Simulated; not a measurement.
## Collinear magnetic orders of CrB2

Aim: find out whether CrB2 carries moments, and which collinear order costs least.

Main program and level: unnamed code; PBEsol; plane-wave spin-polarised DFT, collinear, default PAW files, self-consistent single point.

In doubt: warnings of the run leave room for a lower electronic state (step 5), so energies may not be the lowest and differences between runs may mislead.

### Step 1. The starting structure

Symmetry: P6/mmm, No. 191, hexagonal system. Conventional cell: a = 2.970 Å, b = 2.970 Å, c = 3.070 Å, α = 90.00°, β = 90.00°, γ = 120.00°. Nearest to Cr lie 12 B at 2.30 Å. Nearest to B lie 3 B at 1.71 Å and 6 Cr at 2.30 Å. Farther neighbours are not listed.

Structure file:

```cif
data_structure
_symmetry_space_group_name_H-M 'P6/mmm'
_symmetry_Int_Tables_number 191
_cell_length_a 2.9700
_cell_length_b 2.9700
_cell_length_c 3.0700
_cell_angle_alpha 90.000
_cell_angle_beta 90.000
_cell_angle_gamma 120.000
_cell_volume 23.45
loop_
_atom_site_label
_atom_site_type_symbol
_atom_site_symmetry_multiplicity
_atom_site_Wyckoff_symbol
_atom_site_fract_x
_atom_site_fract_y
_atom_site_fract_z
_atom_site_occupancy
Cr1 Cr 1 a 0.00000 0.00000 0.00000 1
B1 B 2 d 0.33333 0.66667 0.50000 1
```

### Step 2. Order 1, typed as ferro +

The density is converged from the given moments; the state reached depends on that start.

All moments start parallel, the simplest order.

The input, input.yaml:

```yaml
crystal:
  lattice:
    - [2.97, 0.0, 0.0]
    - [-1.485, 2.5720954492, 0.0]
    - [0.0, 0.0, 3.07]
  atoms:
    - { symbol: Cr, position: [0.0, 0.0, 0.0], spin: 2.5 }
    - { symbol: B, position: [0.3333333333, 0.6666666667, 0.5] }
    - { symbol: B, position: [0.6666666667, 0.3333333333, 0.5] }
magnetization:
  spin_polarized: true
kpoints:
  mp_grid: { grid: [14, 14, 12] }
hamiltonian:
  xc: pbesol
scf:
  occupations: { method: fermi_dirac, width: 0.05 }
  lower_state_search: "off"
checkpoint:
  write: ground.run
  compress: false
  write_wavefunctions: false
  write_every: 100000
```

Run with:

```
> dft run input.yaml --threads 4 --pin off --max-ram 8192MiB --backend cpu --events-out ev --progress --plain --runs-dir out
```

Numbers of over 12 decimals in the logs are rounded to 6 here.

What it wrote:

```text
Engine: dft, aarch64-unknown-linux-gnu
Pseudopotentials: kind: paw
Pseudopotential: Cr, paw, valence charge 14, recommended cutoff 420 eV (normal), Cr.paw
Pseudopotential: B, paw, valence charge 3, recommended cutoff 420 eV (normal), B.paw
Functional definition: PBEsol
  exchange = pbesol_x
  correlation = pbesol_c
Crystal: 3 atoms, lattice volume = 23.452 Å³
Basis set: ecut = 420 eV, 443 PW (Γ)
Bands: 16, of which v1, the nominal top of the filled ones, is band 10 counted from 1 (9 counted from 0)
Symmetry: 24 space group operations
Space group: P6/mmm (ITA 191), of the structure as read, at distance tolerance 2.9e-5 Å
Magnetic group: BNS 191.233 (UNI 1463), of the structure as read, at distance tolerance 2.9e-5 Å
k-points: 168 of 2352
Non-local potential: Cr, projectors of the file, l = 0: 3, l = 1: 2, l = 2: 3, l = 3: 1
Non-local potential: B, projectors of the file, l = 0: 2, l = 1: 2, l = 2: 1
PAW form: soft (Blöchl's): semilocal exchange-correlation on the pseudo side does not see the compensation charge
PAW frozen core: Cr, regenerated for the run's functional, and the local potential with it (the file was generated under x = pbe(κ = 0.804, μ = 0.219515), c = pbe(β = 0.066725))
PAW frozen core: B, regenerated for the run's functional, and the local potential with it (the file was generated under x = pbe(κ = 0.804, μ = 0.219515), c = pbe(β = 0.066725))
PAW one-centre angular grid: Cr, 590 points (default); XC on 64 Gauss nodes
PAW one-centre angular grid: B, 110 points (default); XC on 64 Gauss nodes
Initial density: superposition of atomic densities (chi_scale 0.1, normalization cell)
Starting moments: Σ|m| = 2.5 μB on 1 of 3 sites
Initial wavefunctions: pseudopotential atomic-orbital guess
Functional: x = pbesol(κ = 0.804, μ = 0.123457), c = pbesol(β = 0.046)
SCF iter   1: F=—  HF=-3661.377358 eV  |F-HF|=—  |Δ(HF+E_count)|=         —  Δρ=2.77e-1 (↑2.77e-1 ↓8.28e-2)  dr2=3.41e1  dr2_m=2.99e0  M=0.936 μB ∫|m|=1.000 μB  β_m=0.30  ethr=3.10e-3  ⟨swp⟩=4.1  Hψ=23166  notcnv=0
preconditioner: auto → none  [metal: Δε(μ)=0.006 eV  Ē_g=11.422 eV  σ=0.050 eV  W_gap=0.03  n_scr=8 (ndim 8)  ℏωp=26.6 eV  f_vac=0.000  D(μ)=1.51/eV (n_scr^D=20)  sad-step TF]
SCF iter   2: F=—  HF=-3656.197012 eV  |F-HF|=—  |Δ(HF+E_count)|=    5.18e0  Δρ=7.07e-2 (↑7.07e-2 ↓4.21e-2)  dr2=3.03e0  dr2_m=3.01e-1  M=1.514 μB ∫|m|=1.574 μB  β_m=0.30  ethr=3.10e-3  ⟨swp⟩=3.0  Hψ=14735  notcnv=0  defer=214
SCF iter   3: F=—  HF=-3655.602357 eV  |F-HF|=—  |Δ(HF+E_count)|=   5.95e-1  Δρ=3.42e-2 (↑1.80e-2 ↓3.42e-2)  dr2=1.56e-1  dr2_m=7.39e-2  M=1.573 μB ∫|m|=1.703 μB  β_m=1.00  ethr=3.10e-3  ⟨swp⟩=2.1  Hψ=9772  notcnv=0  defer=214
SCF iter   4: F=—  HF=-3655.575814 eV  |F-HF|=—  |Δ(HF+E_count)|=   2.65e-2  Δρ=1.14e-2 (↑1.14e-2 ↓5.53e-3)  dr2=2.82e-2  dr2_m=1.03e-2  M=1.480 μB ∫|m|=1.630 μB  β_m=0.30  ethr=7.81e-4  ⟨swp⟩=2.1  Hψ=11636  notcnv=0  defer=227
SCF iter   5: F=—  HF=-3655.586849 eV  |F-HF|=—  |Δ(HF+E_count)|=   1.10e-2  Δρ=9.80e-3 (↑3.35e-3 ↓9.80e-3)  dr2=2.73e-2  dr2_m=5.00e-3  M=1.470 μB ∫|m|=1.628 μB  β_m=0.30  ethr=1.41e-4  ⟨swp⟩=2.4  Hψ=9961  notcnv=0  defer=228
Mixer restart at iter 5: flushing history
spin-set hold released at iteration 5 (site moments contracting): the magnetisation degrees of freedom join the quasi-Newton model from the next iteration; the mixer history was flushed
SCF iter   6: F=—  HF=-3655.591798 eV  |F-HF|=—  |Δ(HF+E_count)|=   4.95e-3  Δρ=1.04e-2 (↑1.04e-2 ↓4.61e-3)  dr2=1.25e-2  dr2_m=1.14e-2  M=1.431 μB ∫|m|=1.573 μB  β_m=0.36  ethr=1.37e-4  ⟨swp⟩=2.5  Hψ=9593  notcnv=0  defer=236
SCF iter   7: F=—  HF=-3655.596059 eV  |F-HF|=—  |Δ(HF+E_count)|=   4.26e-3  Δρ=9.06e-3 (↑2.50e-3 ↓9.06e-3)  dr2=1.57e-2  dr2_m=5.98e-3  M=1.419 μB ∫|m|=1.565 μB  β_m=0.10  ethr=6.25e-5  ⟨swp⟩=2.7  Hψ=11077  notcnv=0  defer=232
SCF iter   8: F=—  HF=-3655.597315 eV  |F-HF|=—  |Δ(HF+E_count)|=   1.26e-3  Δρ=6.24e-3 (↑5.89e-3 ↓6.24e-3)  dr2=1.48e-4  dr2_m=7.82e-3  M=1.388 μB ∫|m|=1.524 μB  β_m=0.13  ethr=6.25e-5  ⟨swp⟩=2.1  Hψ=7428  notcnv=0  defer=232
SCF iter   9: F=—  HF=-3655.601169 eV  |F-HF|=—  |Δ(HF+E_count)|=   3.85e-3  Δρ=5.41e-3 (↑4.85e-3 ↓5.41e-3)  dr2=1.21e-4  dr2_m=5.61e-3  M=1.346 μB ∫|m|=1.471 μB  β_m=0.30  ethr=7.42e-7  ⟨swp⟩=2.0  Hψ=8915  notcnv=0  defer=232
SCF iter  10: F=—  HF=-3655.607364 eV  |F-HF|=—  |Δ(HF+E_count)|=   6.20e-3  Δρ=2.16e-3 (↑2.16e-3 ↓2.07e-3)  dr2=1.24e-4  dr2_m=9.38e-4  M=1.211 μB ∫|m|=1.303 μB  β_m=0.71  ethr=6.04e-7  ⟨swp⟩=2.5  Hψ=10115  notcnv=0  defer=232
SCF iter  11: F=—  HF=-3655.608438 eV  |F-HF|=—  |Δ(HF+E_count)|=   1.07e-3  Δρ=1.22e-3 (↑1.22e-3 ↓2.82e-4)  dr2=3.52e-4  dr2_m=9.96e-5  M=1.132 μB ∫|m|=1.204 μB  β_m=0.79  ethr=6.04e-7  ⟨swp⟩=2.1  Hψ=9070  notcnv=0  defer=228
SCF iter  12: F=—  HF=-3655.608488 eV  |F-HF|=—  |Δ(HF+E_count)|=   5.00e-5  Δρ=3.29e-4 (↑3.29e-4 ↓1.86e-4)  dr2=2.30e-5  dr2_m=6.72e-6  M=1.109 μB ∫|m|=1.176 μB  β_m=0.71  ethr=6.04e-7  ⟨swp⟩=2.3  Hψ=7906  notcnv=0  defer=229
SCF iter  13: F=—  HF=-3655.608494 eV  |F-HF|=—  |Δ(HF+E_count)|=   5.46e-6  Δρ=9.37e-5 (↑7.18e-5 ↓9.37e-5)  dr2=8.13e-7  dr2_m=1.35e-6  M=1.102 μB ∫|m|=1.168 μB  β_m=0.86  ethr=1.15e-7  ⟨swp⟩=2.4  Hψ=8280  notcnv=0  defer=224
SCF iter  14: F=—  HF=-3655.608496 eV  |F-HF|=—  |Δ(HF+E_count)|=   2.49e-6  Δρ=2.95e-5 (↑2.95e-5 ↓2.15e-5)  dr2=1.61e-7  dr2_m=7.46e-8  M=1.097 μB ∫|m|=1.162 μB  β_m=0.85  ethr=4.07e-9  ⟨swp⟩=2.1  Hψ=8162  notcnv=0  defer=224
iter 15 met the thresholds in force, and the SCF goes on: an eigenvalue changes by 1.33 meV, over its tolerance of 0.50 meV (output.eigenvalues, Limitations)
SCF iter  15: F=-3655.608496 eV  HF=-3655.608496 eV  |F-HF|=7.71e-8  |Δ(HF+E_count)|=   5.12e-8  Δρ=1.18e-5 (↑1.18e-5 ↓1.08e-5)  dr2=7.40e-8  dr2_m=2.34e-9  M=1.097 μB ∫|m|=1.162 μB  β_m=0.73  ethr=5.00e-10  ⟨swp⟩=2.1  Hψ=10198  notcnv=0
SCF iter  16: F=-3655.608496 eV  HF=-3655.608496 eV  |F-HF|=1.85e-9  |Δ(HF+E_count)|=   1.55e-8  Δρ=4.17e-6 (↑2.85e-6 ↓4.17e-6)  dr2=2.34e-9  dr2_m=1.87e-9  M=1.097 μB ∫|m|=1.163 μB  ethr=3.70e-10  ⟨swp⟩=1.0  Hψ=14220  notcnv=0
SCF 1 converged in 16 iterations: F = -3655.608496 eV  dr2 = 2.34e-9
  greatest PAW one-centre occupation: 1.000 electrons in one spin orbital (limit 2), on the Cr atom at site 0 (counted from 0), in its partial waves of l = 0
SCF converged after 16 iterations
an eigenvalue changed by more than its tolerance at an iteration that met the thresholds in force, so the SCF went on 1 time: the last check found none over its tolerance
Magnetization: 1.0972 μB (10.5486 up, 9.4514 down)
Absolute magnetization: 1.1625 μB (∫|ρ↑−ρ↓|, with the PAW one-centre terms)
Spin contamination: 0.0126 ħ² per cell (⟨S²⟩ above its minimum at these occupations)
Per-site moments (μB) at R_I (Å): [(1.030216, 0.949335), (-0.00936991, 0.707326), (-0.00936991, 0.707326)]
Free energy (F): -3655.608496 eV
Harris-Foulkes:  -3655.608496 eV  (|F-HF|=1.85e-9)
Internal energy: -3655.590658 eV  (E = F + TS)
E sigma→0 (E₀):  -3655.599577 eV
Entropy (-TS):   -0.017838 eV (-5.946 meV/atom)
Fermi energy:    16.404499 eV
--- Per-component energies (eV) ---
  E_band       = -139.390679
  E_kinetic    = 445.086406
  E_local      = -1464.719983  (includes V_loc(G=0)·N_el)
  E_nonlocal   = 103.445606
  E_hartree    = 639.233803
  E_xc         = -204.457403
  E_vxc        = -256.228950  (∫ρ·V_xc dr)
  E_paw        = -1319.015173  (= ΣΔE_a)
  E_vpaw       = -245.443813  (= ΣTr[D̂ρ^β])
  E_aug_tail   = 0.000395  (compensation charges beyond the density's cutoff)
  E_ewald      = -1855.353730
  E_core_change = 0.189421  (= ΣΔE_core)
  E_smearing   = -0.017838  (= −TS)
  E_closure    = 0.000000  (closes the sum)
  Σ components = -3655.608496   (vs F -3655.608496, Δ=0.00e0)
```

It took 5.9 s on 4 threads of Arm Neoverse N1, shared host; peak memory 0.37 GiB.

Reading the cycles: dr2 is the Hartree energy of the density residual (eV), the measure of convergence; HF is the Harris–Foulkes estimate of the energy, which meets the free energy F at convergence.

Site moment by atom:

```tsv
atom	site moment (μB)
Cr1	1.03
B2	-0.01
B3	-0.01
```

The run ends ferromagnetic, with moments up to 1.03 μB.

### Step 3. Order 2, typed as antiferro q=(0,1/2,0) +−

Wavevectors q are in fractions of the reciprocal vectors of the first cell as typed.

Now an order with opposed moments, at the same cutoff and smearing.

The cell is doubled to 6 atoms to hold this order.

input.yaml, the sections that differ from step 2:

```yaml
crystal:
  lattice:
    - [2.97, 0.0, 0.0]
    - [-2.97, 5.1441908984, 0.0]
    - [0.0, 0.0, 3.07]
  atoms:
    - { symbol: Cr, position: [0.0, 0.0, 0.0], spin: 2.5 }
    - { symbol: Cr, position: [0.0, 0.5, 0.0], spin: -2.5 }
    - { symbol: B, position: [0.3333333333, 0.3333333334, 0.5] }
    - { symbol: B, position: [0.3333333333, 0.8333333333, 0.5] }
    - { symbol: B, position: [0.6666666667, 0.1666666666, 0.5] }
    - { symbol: B, position: [0.6666666667, 0.6666666666, 0.5] }
kpoints:
  mp_grid: { grid: [14, 7, 12] }
output:
  write_density: true
  write_potential: true
  elf: true
  volumetric_format: npy
# magnetization, hamiltonian, scf, checkpoint: as in step 2
```

What it wrote:

```text
[...]
Crystal: 6 atoms, lattice volume = 46.904 Å³
Basis set: ecut = 420 eV, 895 PW (Γ)
Bands: 29, of which v1, the nominal top of the filled ones, is band 20 counted from 1 (19 counted from 0)
Symmetry: 8 space group operations
[...]
k-points: 224 of 1176
[...]
Starting moments: Σ|m| = 5 μB on 2 of 6 sites
Starting magnetic order: antiferromagnet; a translation exchanges its spin sublattices: spin-degenerate at every k-point
[...]
WARN: the translation (0, 0.5, 0) carries every atom to within crystal.symmetry.tolerance of an atom of its element with the starting moment reversed, but both spin channels are solved: site 2 translated lies 7.07e-11 (fractional; 2.57e-10 Å) from site 3 (counted from 0 in this solve's list of atoms, which can differ from the deck's where the deck declares a space group, asks for a supercell or sets defects), and one [...]
SCF iter   1: F=—  HF=-7322.847757 eV  |F-HF|=—  |Δ(HF+E_count)|=         —  Δρ=2.01e-1 (↑2.01e-1 ↓2.01e-1)  dr2=6.79e1  dr2_m=5.56e0  M=0.000 μB ∫|m|=2.161 μB  β_m=0.30  ethr=3.10e-3  ⟨swp⟩=6.0  Hψ=51075  notcnv=0  defer=63
[...]
spin=Collinear: Kerker preconditioning applied to the charge; magnetization (m = ρ↑ − ρ↓) channel mixes plain (no charge-response kernel on spin).
SCF iter   2: F=—  HF=-7312.496057 eV  |F-HF|=—  |Δ(HF+E_count)|=    1.04e1  Δρ=5.82e-2 (↑5.82e-2 ↓5.82e-2)  dr2=6.20e0  dr2_m=5.87e-1  M=0.000 μB ∫|m|=3.305 μB  β_m=0.30  ethr=3.10e-3  ⟨swp⟩=3.6  Hψ=33559  notcnv=0  defer=702
[...]
SCF iter  18: F=-7311.292623 eV  HF=-7311.292623 eV  |F-HF|=4.88e-9  |Δ(HF+E_count)|=   4.90e-9  Δρ=1.93e-6 (↑1.93e-6 ↓1.47e-6)  dr2=5.33e-9  dr2_m=2.92e-10  M=-0.000 μB ∫|m|=2.692 μB  ethr=1.12e-10  ⟨swp⟩=1.0  Hψ=27504  notcnv=0
SCF 1 converged in 18 iterations: F = -7311.292623 eV  dr2 = 5.33e-9
[...]
SCF converged after 18 iterations
[...]
Magnetization: -0.0000 μB (20.0000 up, 20.0000 down)
Absolute magnetization: 2.6929 μB (∫|ρ↑−ρ↓|, with the PAW one-centre terms)
[...]
Per-site moments (μB) at R_I (Å): [(1.162429, 0.949335), (-1.162474, 0.949335), (0.00659785, 0.707326), (-0.0065965, 0.707326), (-0.0065965, 0.707326), (0.00659785, 0.707326)]
Free energy (F): -7311.292623 eV
[...]
Internal energy: -7311.266441 eV  (E = F + TS)
E sigma→0 (E₀):  -7311.279532 eV
Entropy (-TS):   -0.026182 eV (-4.364 meV/atom)
Fermi energy:    16.451507 eV
[...]
--- Band table (eV; the first three rows and the last of 448) ---
  k-point 0 ↑: bands = [... 16 lower, 13.5741, 13.6297, 15.7247, 16.3531, 16.6448, 16.8318, 17.5381, 18.8473, ... 5 higher]
  k-point 1 ↑: bands = [... 16 lower, 13.1690, 14.3850, 15.8229, 16.1875, 16.6193, 16.8344, 17.4441, 18.6903, ... 5 higher]
  k-point 2 ↑: bands = [... 16 lower, 13.2160, 15.0030, 15.7142, 15.7948, 16.8335, 16.9402, 17.2431, 18.2618, ... 5 higher]
  k-point 223 ↓: bands = [... 16 lower, 12.2678, 12.7579, 16.1422, 16.8891, 17.7651, 18.0193, 18.0731, 18.7243, ... 5 higher]
```

Run time: 36 s. Hardware: 4 threads; peak memory 0.69 GiB; 2.1 min of CPU time.

Site moment by atom:

```tsv
atom	site moment (μB)
Cr1	1.16
Cr2	-1.16
B3	0.01
B4	-0.01
B5	-0.01
B6	0.01
```

The run ends antiferromagnetic, with moments up to 1.16 μB, 12.6 meV an atom below the first run in free energy.

### Step 4. Run 3 (antiferro q=(0,1/2,1/2) +−)

A self-consistent run from these starting moments shows which magnetic state they lead to.

This order needs a doubled cell of 6 atoms.

This run holds the same structure in another cell (c 3.070 → 4.272 Å, α 90.0 → 45.9°, β 90.0 → 110.3°).

input.yaml, the sections that differ from step 3:

```yaml
crystal:
  lattice:
    - [2.97, 0.0, 0.0]
    - [-2.97, 5.1441908984, 0.0]
    - [-1.485, 2.5720954492, 3.07]
  atoms:
    - { symbol: Cr, position: [0.0, 0.0, 0.0], spin: 2.5 }
    - { symbol: Cr, position: [0.0, 0.5, 0.0], spin: -2.5 }
    - { symbol: B, position: [0.3333333333, 0.0833333333, 0.5] }
    - { symbol: B, position: [0.3333333333, 0.5833333333, 0.5] }
    - { symbol: B, position: [0.6666666667, 0.9166666666, 0.5] }
    - { symbol: B, position: [0.6666666667, 0.4166666666, 0.5] }
kpoints:
  mp_grid: { grid: [14, 14, 14] }
# magnetization, hamiltonian, scf, checkpoint: as in step 3
# output: removed
```

What it wrote:

```text
[...]
Crystal: 6 atoms, lattice volume = 46.904 Å³
Basis set: ecut = 420 eV, 907 PW (Γ)
Bands: 29, of which v1, the nominal top of the filled ones, is band 20 counted from 1 (19 counted from 0)
Symmetry: 8 space group operations
[...]
k-points: 428 of 2744
[...]
Starting moments: Σ|m| = 5 μB on 2 of 6 sites
[...]
Per-site moments (μB) at R_I (Å): [(1.209875, 0.949335), (-1.209875, 0.949335), (-6.159974533165812e-17, 0.707326), (8.308926237107531e-17, 0.707326), (-4.442074816828568e-17, 0.707326), (5.3360572121623965e-17, 0.707326)]
Free energy (F): -7311.191750 eV
[...]
Internal energy: -7311.155897 eV  (E = F + TS)
E sigma→0 (E₀):  -7311.173823 eV
Entropy (-TS):   -0.035853 eV (-5.975 meV/atom)
Fermi energy:    16.524030 eV
[...]
[key lines of the parts left out:]
SCF converged after 14 iterations
Magnetization: 0.0000 μB (20.0000 up, 20.0000 down)
```

It took 26 s on 4 threads; peak memory 0.89 GiB; 1.7 min of CPU time.

Site moment by atom:

```tsv
atom	site moment (μB)
Cr1	1.21
Cr2	-1.21
B3	0.00
B4	0.00
B5	0.00
B6	0.00
```

The run ends antiferromagnetic, with moments up to 1.21 μB, 4.21 meV an atom above the first run in free energy.

### Step 5. Run 4 (antiferro q=(0,0,1/2) +−)

This order needs a doubled cell of 6 atoms.

This run holds the same structure in another cell (b 5.940 → 2.970 Å, c 4.272 → 6.140 Å, α 45.9 → 90.0°, β 110.3 → 90.0°).

input.yaml, the sections that differ from step 4:

```yaml
crystal:
  lattice:
    - [2.97, 0.0, 0.0]
    - [-1.485, 2.5720954492, 0.0]
    - [0.0, 0.0, 6.14]
  atoms:
    - { symbol: Cr, position: [0.0, 0.0, 0.0], spin: 2.5 }
    - { symbol: Cr, position: [0.0, 0.0, 0.5], spin: -2.5 }
    - { symbol: B, position: [0.3333333333, 0.6666666667, 0.25] }
    - { symbol: B, position: [0.3333333333, 0.6666666667, 0.75] }
    - { symbol: B, position: [0.6666666667, 0.3333333333, 0.25] }
    - { symbol: B, position: [0.6666666667, 0.3333333333, 0.75] }
kpoints:
  mp_grid: { grid: [14, 14, 6] }
# magnetization, hamiltonian, scf, checkpoint: as in step 4
```

What it wrote:

```text
[...]
Crystal: 6 atoms, lattice volume = 46.904 Å³
Basis set: ecut = 420 eV, 909 PW (Γ)
Bands: 29, of which v1, the nominal top of the filled ones, is band 20 counted from 1 (19 counted from 0)
Symmetry: 24 space group operations
[...]
k-points: 96 of 1176
[...]
Starting moments: Σ|m| = 5 μB on 2 of 6 sites
[...]
Per-site moments (μB) at R_I (Å): [(1.169105, 0.949335), (-1.169504, 0.949335), (3.153428788022562e-6, 0.707326), (3.1534287880870233e-6, 0.707326), (3.1534287880311848e-6, 0.707326), (3.153428788044637e-6, 0.707326)]
Free energy (F): -7311.162281 eV
[...]
Internal energy: -7311.109513 eV  (E = F + TS)
E sigma→0 (E₀):  -7311.135897 eV
Entropy (-TS):   -0.052768 eV (-8.795 meV/atom)
Fermi energy:    16.423428 eV
[...]
[key lines of the parts left out:]
SCF converged after 31 iterations
Magnetization: -0.0004 μB (19.9998 up, 20.0002 down)
```

The job ended after 20 s (4 threads; peak memory 0.47 GiB; 77 s of CPU time).

The run ends antiferromagnetic, with moments up to 1.17 μB, 9.12 meV an atom above the first run in free energy.

### Step 6. The states side by side

Lowest of the starts tried; no proof of the ground state. Ranking, by row:

```tsv
typed order	final state	order kept	energy over the lowest (meV an atom)	energy (meV a magnetic atom)	largest moment (μB)	net moment (μB a cell)	atoms
antiferro q=(0,1/2,0) +-	antiferromagnetic	yes	0	0	1.162	0	6
ferro +	ferromagnetic	yes	12.61	37.81	1.03	1.097	3
antiferro q=(0,1/2,1/2) +-	antiferromagnetic	yes	16.81	50.44	1.21	0	6
antiferro q=(0,0,1/2) +-	antiferromagnetic	yes	21.72	65.17	1.169	0	6
```

### Step 7. Do the couplings give these energies?

Couplings from a run on the lowest state (constrained moments), the nearest shells, then any above a tenth of the largest J:

```tsv
pair	distance (Å)	mean J (meV)	range within the shell (meV)
Cr–Cr	2.97	0.469	4.7
Cr–Cr	3.07	6.90	0
Cr–Cr	4.27	-2.49	1.8
Cr–Cr	5.14	-1.56	1.4
Cr–Cr	5.94	-0.639	1.3
Cr–Cr	5.99	0.987	0.11
Cr–Cr	6.14	0.0251	0
Cr–Cr	6.69	0.0373	0.26
```

With E = −Σ J e·e over ordered pairs, summed pair by pair out to 10.29 Å, the orders cost (meV a magnetic atom):

```tsv
typed order	self-consistent	from the couplings
antiferro q=(0,1/2,0) +-	0.0	0.0
ferro +	37.8	39.8
antiferro q=(0,1/2,1/2) +-	50.4	24.9
antiferro q=(0,0,1/2) +-	65.2	39.3
```

### Step 8. What came out

```
lowest state found                : antiferromagnetic (typed antiferro q=(0,1/2,0) +−)
largest site moment in that state : 1.16 μB
net moment a cell in that state   : 0 μB
next state                        : ferromagnetic, 37.8 meV a magnetic atom higher
```

What this shows: Of the runs that finished, the antiferromagnetic state from the start «antiferro q=(0,1/2,0) +−» lies lowest, with moments up to 1.16 μB, 38 meV a magnetic atom below the next, a ferromagnetic state. A coupling run on the lowest state with moments reads a negative rotation (-20 meV a cell at q = (0.29, -0.29, 0.00) of its cell, a point of a coarse mesh), so another order, collinear or not, may lie lower; for orders in the ranking the self-consistent energies outweigh this reading. The couplings rank the orders otherwise than the self-consistent runs; why was not tested.

What this leaves open: The k meshes of the cells are not all equivalent, which blurs small differences. Only free energies at a smearing of 0.05 eV are compared; with states at the Fermi level the differences shift at zero width. Only 4 distinct end states were reached, which is no proof of the ground state: further patterns and wavevectors are not in the ranking. The cell is a database entry; whether it is the phase that this substance takes at low temperature was not checked, so the results belong to this structure alone. The program's own search for lower states was off in the run that this rests on.

[Logs and program files are shortened in this print: banners, set-up blocks, solver, clock and traceback lines can be left out without a mark of their own.]

[Logs are printed without paths, hosts, clocks, repeated set-up lines and the standing remarks that a program may print on its own settings, such as how far it seeks lower states.]

[Hosts, paths, dates, database ids (printed as entryN), source tags and the programs' standing remarks are cut or masked in the printed files.]

[Where a cell is said to come from a database of computed structures, the database is the Materials Project.]
